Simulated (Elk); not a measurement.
# Which kernel shows the exciton? All-electron spectra of Ca2Sn (Fm-3m), part 2 of 2

Wanted: ε₂ and ε(0) of Ca2Sn (Fm-3m) at five levels, with cost.

Elk 11.2.3 (patched build); PBEsol with a scissors shift, linear response and BSE, all-electron APW+lo. Known limits of the many-body steps: not at the basis limit; coarse k mesh; bindings not settled in the k mesh.

So far. Step 8 (Adiabatic LDA kernel): ε(0) = 16.58, tallest peak 29.7 at 2.96 eV. Step 10 (BSE): ε(0) = 18.75, tallest peak 30.2 at 2.36 eV; lowest state 1.009 eV.

### 11. BSE, triplet (no exchange term)

Level of this step: Bethe-Salpeter equation on PBEsol with a scissors shift, all-electron APW+lo (Elk).

Input file elk.in:

```
tasks
  185
  186
  187

xctype
  22

rgkmax
  8.5

gmaxvr
  18.0

lmaxapw
  10

lmaxo
  8

nxlo
  2

lorbcnd
  .true.

autolinengy
  .true.

tshift
  .false.

ngridk
  2 2 2

vkloff
  0.05 0.15 0.25

nempty
  10

swidth
  0.00551

scissor
  0.01270

gmaxrf
  2.5

wplot
  200 100 0
  0.0 0.3691

optcomp
  1 1
  2 2
  3 3

nvbse
  4

ncbse
  4

hxbse
  .false.

sppath
  './'

avec
  0.0000000000 7.1441679311 7.1441679311
  7.1441679311 0.0000000000 7.1441679311
  7.1441679311 7.1441679311 0.0000000000

atoms
  2
  'Ca.in'
  2
  0.7500000000 0.7500000000 0.7500000000
  0.2500000000 0.2500000000 0.2500000000
  'Sn.in'
  1
  0.0000000000 0.0000000000 0.0000000000
```

Started as:

```console
OMP_NUM_THREADS=4 elk > log
```

Numbers of over 12 decimals in the logs are rounded to 6 here.

Log:

```text
┌─────────────────────────────────┐
│ Elk code version 11.2.3 started │
└─────────────────────────────────┘

Info(readinput): the functional depends on the density's gradient
 muffin-tin radial points multiplied by    2.00000
 (not where nrmtscf is given)

┌────────────────────┐
│ Current task : 185 │
└────────────────────┘

Info(writehmlbse): setting up BSE Hamiltonian matrix
Info(hmldbse): 1 of 8 k-points
Info(hmldbse): 2 of 8 k-points
[... further progress lines ...]

Info(writehmlbse): BSE Hamiltonian matrix written to HMLBSE.OUT

┌────────────────────┐
│ Current task : 186 │
└────────────────────┘
Info(writeevbse): diagonalising the BSE Hamiltonian matrix

Info(writeevbse):
 BSE eigenvectors and eigenvalues written to EVBSE.OUT
 BSE eigenvalues written to EIGVAL_BSE.OUT

┌────────────────────┐
│ Current task : 187 │
└────────────────────┘

Info(dielectric_bse):
 dielectric tensor written to EPSILON_BSE_ij.OUT
 for components
  i = 1, j = 1
  i = 2, j = 2
  i = 3, j = 3

┌──────────────────┐
│ Elk code stopped │
└──────────────────┘
```

It took 4.8 s on 4 threads of Arm Neoverse V1, shared host; peak memory 0.28 GiB.

The lowest triplet lies at 0.930 eV; without spin-orbit coupling triplets are dark, so no spectrum is read.

### 12. BSE, no direct term

Edit elk.in of step 11 so:

```diff
@@ -65,3 +65,3 @@
 
-hxbse
+hdbse
   .false.
```

Started as:

```console
OMP_NUM_THREADS=4 elk > log
```

Log:

```text
┌─────────────────────────────────┐
│ Elk code version 11.2.3 started │
└─────────────────────────────────┘

Info(readinput): the functional depends on the density's gradient
 muffin-tin radial points multiplied by    2.00000
 (not where nrmtscf is given)

┌────────────────────┐
│ Current task : 185 │
└────────────────────┘

Info(writehmlbse): setting up BSE Hamiltonian matrix
Info(hmlxbse): 1 of 8 k-points
Info(hmlxbse): 2 of 8 k-points
[... further progress lines ...]

Info(writehmlbse): BSE Hamiltonian matrix written to HMLBSE.OUT

┌────────────────────┐
│ Current task : 186 │
└────────────────────┘
Info(writeevbse): diagonalising the BSE Hamiltonian matrix

Info(writeevbse):
 BSE eigenvectors and eigenvalues written to EVBSE.OUT
 BSE eigenvalues written to EIGVAL_BSE.OUT

┌────────────────────┐
│ Current task : 187 │
└────────────────────┘

Info(dielectric_bse):
 dielectric tensor written to EPSILON_BSE_ij.OUT
 for components
  i = 1, j = 1
  i = 2, j = 2
  i = 3, j = 3

┌──────────────────┐
│ Elk code stopped │
└──────────────────┘
```

Wall time 2.9 s (4 threads); peak memory 0.3 GiB.

ε(0) = 14.60, tallest peak 30.4 at 3.21 eV; lowest state 1.255 eV.

### 13. BSE, fewer transitions

Edit elk.in of step 12 so:

```diff
@@ -60,9 +60,6 @@
 nvbse
-  4
+  3
 
 ncbse
-  4
-
-hdbse
-  .false.
+  3
```

Started as:

```console
OMP_NUM_THREADS=4 elk > log
```

Log:

```text
┌─────────────────────────────────┐
│ Elk code version 11.2.3 started │
└─────────────────────────────────┘

Info(readinput): the functional depends on the density's gradient
 muffin-tin radial points multiplied by    2.00000
 (not where nrmtscf is given)

┌────────────────────┐
│ Current task : 185 │
└────────────────────┘

Info(writehmlbse): setting up BSE Hamiltonian matrix
Info(hmlxbse): 1 of 8 k-points
Info(hmlxbse): 2 of 8 k-points
[... further progress lines ...]

Info(writehmlbse): BSE Hamiltonian matrix written to HMLBSE.OUT

┌────────────────────┐
│ Current task : 186 │
└────────────────────┘
Info(writeevbse): diagonalising the BSE Hamiltonian matrix

Info(writeevbse):
 BSE eigenvectors and eigenvalues written to EVBSE.OUT
 BSE eigenvalues written to EIGVAL_BSE.OUT

┌────────────────────┐
│ Current task : 187 │
└────────────────────┘

Info(dielectric_bse):
 dielectric tensor written to EPSILON_BSE_ij.OUT
 for components
  i = 1, j = 1
  i = 2, j = 2
  i = 3, j = 3

┌──────────────────┐
│ Elk code stopped │
└──────────────────┘
```

It took 4.4 s on 4 threads; peak memory 0.29 GiB; 15 s of CPU time.

ε(0) = 18.47, tallest peak 30.2 at 2.41 eV; lowest state 1.010 eV.

### 14. BSE, beyond Tamm-Dancoff

Edit elk.in of step 13 so:

```diff
@@ -60,6 +60,9 @@
 nvbse
-  3
+  4
 
 ncbse
-  3
+  4
+
+bsefull
+  .true.
```

Started as:

```console
OMP_NUM_THREADS=4 elk > log
```

Log:

```text
┌─────────────────────────────────┐
│ Elk code version 11.2.3 started │
└─────────────────────────────────┘

Info(readinput): the functional depends on the density's gradient
 muffin-tin radial points multiplied by    2.00000
 (not where nrmtscf is given)

┌────────────────────┐
│ Current task : 185 │
└────────────────────┘

Info(writehmlbse): setting up BSE Hamiltonian matrix
Info(hmlxbse): 1 of 8 k-points
Info(hmlxbse): 2 of 8 k-points
[... further progress lines ...]

Info(writehmlbse): BSE Hamiltonian matrix written to HMLBSE.OUT

┌────────────────────┐
│ Current task : 186 │
└────────────────────┘
Info(writeevbse): diagonalising the BSE Hamiltonian matrix

Info(writeevbse):
 BSE eigenvectors and eigenvalues written to EVBSE.OUT
 BSE eigenvalues written to EIGVAL_BSE.OUT

┌────────────────────┐
│ Current task : 187 │
└────────────────────┘

Info(dielectric_bse):
 dielectric tensor written to EPSILON_BSE_ij.OUT
 for components
  i = 1, j = 1
  i = 2, j = 2
  i = 3, j = 3

┌──────────────────┐
│ Elk code stopped │
└──────────────────┘
```

It took 7.6 s on 4 threads; peak memory 0.3 GiB.

ε(0) = 19.00, tallest peak 30.5 at 2.36 eV; lowest state 1.007 eV.

### 15. BSE, no conduction bands

Edit elk.in of step 14 so:

```diff
@@ -63,6 +63,3 @@
 ncbse
-  4
-
-bsefull
-  .true.
+  0
```

Started as:

```console
OMP_NUM_THREADS=4 elk > log
```

Log:

```text
┌─────────────────────────────────┐
│ Elk code version 11.2.3 started │
└─────────────────────────────────┘

Info(readinput): the functional depends on the density's gradient
 muffin-tin radial points multiplied by    2.00000
 (not where nrmtscf is given)

┌────────────────────┐
│ Current task : 185 │
└────────────────────┘

Error(genidxbse): invalid number of valence or conduction transition states : 4 0
```

Run time: 0.95 s. Hardware: 4 threads; peak memory 0.2 GiB.

The run stopped with an error after 0.95 s.

The program's words: Error(genidxbse): invalid number of valence or conduction transition states : 4 0

The fault put into this input: no conduction bands.

### 16. The spectra together

All on the shifted 2×2×2 mesh, broadened by 0.15 eV. Times are wall times on 4 threads of Arm Neoverse V1, shared host, good to a factor of about two. BSE times leave out the screening step.

```csv
level,ε(0),tallest peak (eV),height,lowest state (eV),binding (eV),time
independent particles,19.18,2.91,31.1,-,-,1.9 s
RPA with local fields,15.47,2.96,28.1,-,-,5.4 s
bootstrap kernel,16.09,2.96,28.2,-,-,5.8 s
adiabatic LDA kernel,16.58,2.96,29.7,-,-,11 s
BSE,18.75,2.36,30.2,1.009,0.196,5.5 s
"BSE, triplet (no exchange term)",-,-,-,0.930,0.275,4.8 s
"BSE, no direct term",14.60,3.21,30.4,1.255,-0.049,2.9 s
"BSE, fewer transitions",18.47,2.41,30.2,1.010,0.195,4.4 s
"BSE, beyond Tamm-Dancoff",19.00,2.36,30.5,1.007,0.199,7.6 s
```

### 17. Outcome

- PBEsol gap: 0.63 eV
- TB09 gap: 1.02 eV (loop not fully converged; the shift rests on it)
- lowest exciton, BSE: 1.01 eV (not settled in the k mesh)
- kernel nearest to BSE: independent particles

Judged by the weight under ε₂ up to 1 eV above the direct gap, independent particles comes nearest to BSE (75 % of it); the others hold 57 % (adiabatic LDA kernel), 56 % (bootstrap kernel) and 51 % (RPA with local fields). BSE puts the lowest exciton at 1.01 eV, 0.20 eV under the least direct gap on this mesh; one mesh cell's Coulomb term is 0.28 eV, so the binding is not shown settled. Local fields lower ε(0) from 19.18 to 15.47. BSE gives 18.75 from its narrow window of bands, against 14.60 without the direct term. No kernel puts its tallest peak under the direct gap; smaller peaks under it are not judged by this test. The variant «triplet (no exchange term)» moves the lowest state by −0.079 eV. The variant «no direct term» moves the lowest state by +0.245 eV. The variant «fewer transitions» moves the lowest state by under 1 meV. The variant «beyond Tamm-Dancoff» moves the lowest state by −0.003 eV. The mesh is coarse, so peak shapes are jagged and only trends between levels carry over. The shifted mesh breaks the symmetry, so axes that should agree can differ.

[Paths, hosts, dates, memory and timing lines, banners, echoed tables and standing remarks are left out of the program output.]

[Logs are printed without paths, hosts, clocks, repeated set-up lines and the standing remarks that a program may print on its own settings, such as how far it seeks lower states.]

[Runs of the session that timed out or met a known fault of the program may be left out.]

[Hosts, paths, dates, database ids (printed as entryN), source tags and the programs' standing remarks are cut or masked in the printed files.]
